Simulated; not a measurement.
# Cr_Ga in GaN (F-43m), charge 0, part 2 of 2

One charge state (0) of a substitutional impurity in GaN (F-43m), run in a cell of 54 host atoms with 1 Ga taken out and 1 Cr put in.

Plane-wave PAW DFT, r2SCAN; relaxation and single points of a defect supercell.

So far: The structure; Relaxing the atoms, r2SCAN.

## (3) Single point on the relaxed structure

Level of this step: plane-wave PAW DFT, r2SCAN; single point of a neutral defect supercell on the structure relaxed with r2SCAN; PAW set soft_1.

This run also reports how far each state near the gap is spread, and the spin density at the nuclei.

The input, q0_M3.point/input.yaml:

```yaml
crystal:
  checkpoint: "../q0_M3.relax.run"
  host: checkpoint
basis:
  ecutwfc: 500
  xc_grid: 2
hamiltonian:
  xc: r2scan
  pseudopotentials: { kind: paw, paw: { folder: soft_1 } }
kpoints:
  mp_grid: { grid: [2, 2, 2], shift: [0.5, 0.5, 0.5] }
magnetization:
  spin_polarized: true
  initial_magnetization: 3
  spin_locking: { lock_magnetization: hard }
scf:
  occupations: { method: fermi_dirac, width: 0.01 }
  max_iter: 100
output:
  forces: true
  eigenvalues: true
  charged_corrections:
    epsilon: 6.0
    static_epsilon: 10.56
    defect_position: [0.333333, 0.666667, 0.666667]
  eigenstates: { localisation: true }
  populations: true
  efg: {}
checkpoint:
  read: "../q0_M3.relax.run"
  write: "../q0_M3.point.run"
  compress: false
  write_wavefunctions: false
  write_every: 100000
```

On the command line:

```sh
> dft run input.yaml --threads 4 --pin off --max-ram 15073MiB --backend cpu --events-out ev --progress --plain --runs-dir out
```

Numbers of over 12 decimals in the logs are rounded to 6 here.

Output:

```text
[...]
crystal.checkpoint: the structure is that of <dir>, a `relax` run, at its step 5: its result, under r2scan at a charge of 0 e; 54 atoms read, 1 with a starting moment; crystal.structure_sha256 for this input is
[...]
Crystal: 54 atoms, lattice volume = 614.353 Å³
Basis set: ecut = 500 eV, 15593 PW (Γ), exchange–correlation on 144×144×144 points (8 copies of the dense FFT grid, shifted against one another)
Bands: 299, of which v1, the nominal top of the filled ones, is band 244 counted from 1 (243 counted from 0)
Symmetry: 1 space group operations
[...]
k-points: 4 of 8 (time reversal used)
[...]
Stability of the state it starts from, as read at its close in the collinear treatment: not read, because the mixer in use, unlike msr1, does not test its closes by its own steps (another_mixer); its run was given moments
Starting moments: Σ|m| = 3 μB on 1 of 54 sites; this step starts from the density that it was given
[...]
SCF iter   2: F=-112353.239469 eV  HF=-112353.239469 eV  |F-HF|=3.88e-8  |Δ(HF+E_count)|=   2.31e-8  Δρ=2.13e-6 (↑2.13e-6 ↓1.53e-6)  dr2=2.56e-8  dr2_τ=4.07e-10  dr2_m=5.87e-10  M=3.000 μB ∫|m|=3.292 μB  ethr=7.08e-12  ⟨swp⟩=2.9  Hψ=5353  notcnv=0
SCF 1 converged in 2 iterations: F = -112353.239469 eV  dr2 = 2.56e-8
[...]
this state was not tested for a lower state beside it, because the mixer in use, unlike msr1, does not test its closes by its own steps (another_mixer; see scf.mixing.algorithm and scf.lower_state_search)
SCF converged after 2 iterations
Magnetization: 3.0000 μB (245.0000 up, 242.0000 down)
Absolute magnetization: 3.2928 μB (∫|ρ↑−ρ↓|, with the PAW one-centre terms)
[...]
Per-site moments (μB) at R_I (Å): [(2.703135432739903e-5, 0.802886), (0.000195606, 0.803170), (2.4751379546153415e-5, 0.803071), [... 51 left out ...]
Free energy (F): -112353.239469 eV
[...]
Internal energy: -112353.239469 eV  (E = F + TS)
E sigma→0 (E₀):  -112353.239469 eV
Fermi energy:    11.746275 (↑ 11.746275, ↓ 10.854095) eV
[...]
--- Forces (eV/Å), atoms counted from 1 ---
  atom   1  Ga    -0.00509446    -0.00470689    -0.00329152
  atom   2  N      0.00379563     0.00089762     0.00143369
  [... 2 atoms left out ...]
  atom   5  Ga     0.00010759    -0.00269354    -0.00128475
  [... 11 atoms left out ...]
  atom  17  Ga    -0.00814087     0.00346615     0.00698215
  atom  18  N      0.00909380    -0.00684908    -0.01758082
  [... 2 atoms left out ...]
  atom  21  Ga     0.01093336    -0.00804277     0.00451964
  [... 8 atoms left out ...]
  atom  30  N      0.01272222    -0.00284801    -0.01069754
  [... 2 atoms left out ...]
  atom  33  Ga    -0.00770731    -0.00265627    -0.01071211
  atom  34  N      0.00203799    -0.00661373     0.00779116
  atom  35  Cr    -0.01390940     0.01399358    -0.00122090
  atom  36  N     -0.01750413    -0.01634220    -0.00438962
  [... 16 atoms left out ...]
  atom  53  Ga    -0.01410963     0.00256405     0.00303120
  [... 1 atom left out ...]
  max |Σ_I F_I| component: 1.39e-3 eV/Å
--- PAW observables at the nuclei: V_zz in 10²¹ V/m², potentials from the cell's mean, atoms counted from 1 ---
  [... 8 lines on atoms farther from the defect left out ...]
  atom   5  Ga V_zz =    -0.436927   η = 0.8960   by run symmetry: allowed
            electrostatic potential = -4135.292366 V   contact ρ = 191345.488947 e/Å³   contact ρ_s (e/Å³): all electrons +0.814044, valence +0.797191
  [... 22 lines on atoms farther from the defect left out ...]
  atom  17  Ga V_zz =    +0.634872   η = 0.6026   by run symmetry: allowed
[...]
atom  18  N  V_zz =    -1.095029   η = 0.3987   by run symmetry: allowed
[...]
atom  21  Ga V_zz =    -0.435808   η = 0.8259   by run symmetry: allowed
[...]
atom  30  N  V_zz =    -3.515299   η = 0.0089   by run symmetry: allowed
[...]
atom  33  Ga V_zz =    +0.605825   η = 0.6798   by run symmetry: allowed
[...]
atom  34  N  V_zz =    -1.042454   η = 0.4367   by run symmetry: allowed
[...]
atom  35  Cr V_zz =    -8.989796   η = 0.4421   by run symmetry: allowed
[...]
atom  36  N  V_zz =    -1.912966   η = 0.0922   by run symmetry: allowed
[...]
atom  53  Ga V_zz =    +0.630740   η = 0.2635   by run symmetry: allowed
[...]
--- Band table (eV; the first three rows and the last of 8) ---
[...]
[... further k-points left out ...]
--- Löwdin populations: 54 sites ---
  site symbol       q [e]    m [muB]
     0     Ga     12.1640    -0.0002
     1      N      5.8059     0.0003
  [... 2 atoms left out ...]
     4     Ga     12.1767     0.0172
  [... 11 atoms left out ...]
    16     Ga     12.1823     0.0131
    17      N      5.7891    -0.0299
  [... 2 atoms left out ...]
    20     Ga     12.1769     0.0172
  [... 8 atoms left out ...]
    29      N      5.8730     0.0578
  [... 2 atoms left out ...]
    32     Ga     12.1821     0.0131
    33      N      5.7885    -0.0308
    34     Cr     12.8291     2.7642
    35      N      5.8108    -0.0070
  [... 16 atoms left out ...]
    52     Ga     12.1855     0.0114
  [... 1 atom left out ...]
  spilling = 0.001775 (of n_electrons = 487.000000)
```

Run time: 2.1 min. Hardware: 4 threads of Arm Neoverse V1, shared host; peak memory 4.9 GiB; 7.7 min of CPU time.

States next to the filling edge at the first k-point, on the run's own zero (eigenstates.tsv). The participation number counts the atoms that a state is spread over, of 54; bands count from 0.

```
spin  band  energy (eV)  occupation  participation  largest share on  share
down   236        8.690        1.00           35.0               N38   0.05
down   237        8.713        1.00           32.4               N26   0.05
down   238        8.914        1.00           34.5                N4   0.05
down   239        8.918        1.00           35.2               N24   0.05
down   240        9.349        1.00           32.5               N44   0.04
down   241        9.350        1.00           32.0               N38   0.04
down   242       12.352        0.00           53.0              Cr35   0.03
down   243       13.294        0.00            3.6              Cr35   0.52
down   244       13.307        0.00            3.3              Cr35   0.54
down   245       13.547        0.00            2.4              Cr35   0.64
down   246       13.583        0.00            2.1              Cr35   0.69
  up   239        8.882        1.00           35.1                N4   0.04
  up   240        9.307        1.00           30.2               N38   0.05
  up   241        9.326        1.00           31.3                N2   0.05
  up   242        9.865        1.00            2.6              Cr35   0.61
  up   243        9.969        1.00            2.5              Cr35   0.62
  up   244       11.445        1.00            3.1              Cr35   0.54
  up   245       12.121        0.00            4.7              Cr35   0.45
  up   246       12.328        0.00            2.8              Cr35   0.58
  up   247       12.459        0.00           24.2              Cr35   0.16
  up   248       14.137        0.00           53.1                N8   0.02
  up   249       14.228        0.00           49.3              Ga15   0.03
```

Under r2SCAN at the first k-point of a 2×2×2 shifted mesh, the highest filled state is spin up, spread over 3 of 54 atoms, and the lowest empty one, 0.68 eV above it, is spin up, spread over 5 of 54 atoms.

Valence electrons by atom (Löwdin), nearest atoms first, with the excess over far atoms of the same element, which can also hold differences between inequivalent host sites (the log counts sites from 0):

```
atom  distance from the centre (Å)  electrons  excess
Cr35                          0.03     12.829       -
 N18                          1.94      5.789  -0.017
 N34                          1.94      5.789  -0.017
 N36                          1.96      5.811   0.005
 N30                          2.01      5.873   0.067
Ga17                          3.17     12.182   0.018
Ga33                          3.17     12.182   0.018
Ga21                          3.18     12.177   0.012
```

The largest moments in the atoms' spheres: Cr35 2.27, N34 -0.02, N18 -0.02, N30 0.02, N24 0.01, N36 -0.01 μB.

Isotropic hyperfine couplings from the contact spin densities (Fermi contact term with core polarisation, no dipolar part), the largest:

```
atom  isotope  distance from the centre (Å)  contact spin density (e/Å³)  A (MHz)
Ga21     69Ga                          3.18                        0.814     43.3
 Ga5     69Ga                          3.18                        0.814     43.3
Ga23     69Ga                          3.19                        0.761     40.5
Ga17     69Ga                          3.17                        0.588     31.2
Ga33     69Ga                          3.17                        0.587     31.2
Ga51     69Ga                          3.18                        0.483     25.7
Ga13     69Ga                          3.18                        0.478     25.4
Ga53     69Ga                          3.18                        0.429     22.8
Ga31     69Ga                          3.18                        0.425     22.6
Ga29     69Ga                          3.20                        0.369     19.6
```

From the caveats of place-levels on the r2SCAN run of this state at a 2×2×2 shifted mesh, each cut to its opening words:

- charge 0 (3 μB): flagged: stability check not made

## (4) What came out

* charge: 0
* total moment: 3.00 μB, locked in the input
* energy gained in the first finished relaxation of this state as set up: 1.26 eV, from the randomly displaced start
* largest displacement from the ideal sites: 0.07 Å
* neighbours of Cr35: N 1.95, N 1.95, N 1.96, N 1.99, Ga 3.17, Ga 3.17, Ga 3.17, Ga 3.17, Ga 3.18, Ga 3.18, Ga 3.18, Ga 3.19, Ga 3.19, Ga 3.20 Å
* move of Cr35 off its site: 0.03 Å
* highest filled state at the first k-point: spin up, spread over 3 of 54 atoms
* lowest empty state at the first k-point: 0.68 eV above it, spin up, spread over 5 of 54 atoms
* largest moment in an atom's sphere: 2.27 μB on Cr35
* largest contact hyperfine coupling: 43 MHz (69Ga, Ga21)

What this shows: At charge 0 the cell relaxes by 1.26 eV from its start (a figure that depends in part on that start) in its first finished relaxation; after the last one (r2SCAN) atoms stand up to 0.07 Å from the ideal sites; at the first k-point the highest filled state is spread over 3 of 54 atoms and the lowest empty one lies 0.68 eV above it. place-levels (r2SCAN) holds charge 0 at 3 μB, and puts (+1/0) at 1.85 eV and (0/−1) at 2.21 eV (with band filling) above the valence top, with a gap of 2.17 eV. The energy fell by 1.261 eV from the randomly displaced start; against the sites as typed, N30 ends farthest off, by 0.07 Å. Limits: r2SCAN makes the gap too small and tends to spread out bound carriers.

[Logs are printed without paths, hosts, clocks, repeated set-up lines and the standing remarks that a program may print on its own settings, such as how far it seeks lower states.]

[Hosts, paths, dates, database ids (printed as entryN), source tags and the programs' standing remarks are cut or masked in the printed files.]

[A defect's name tells the site on which it was built; relaxed atoms can leave that site.]

[For some hosts the program warned that the k-mesh of the response run may be too coarse for force constants and the static dielectric constant; such warnings are not shown here.]
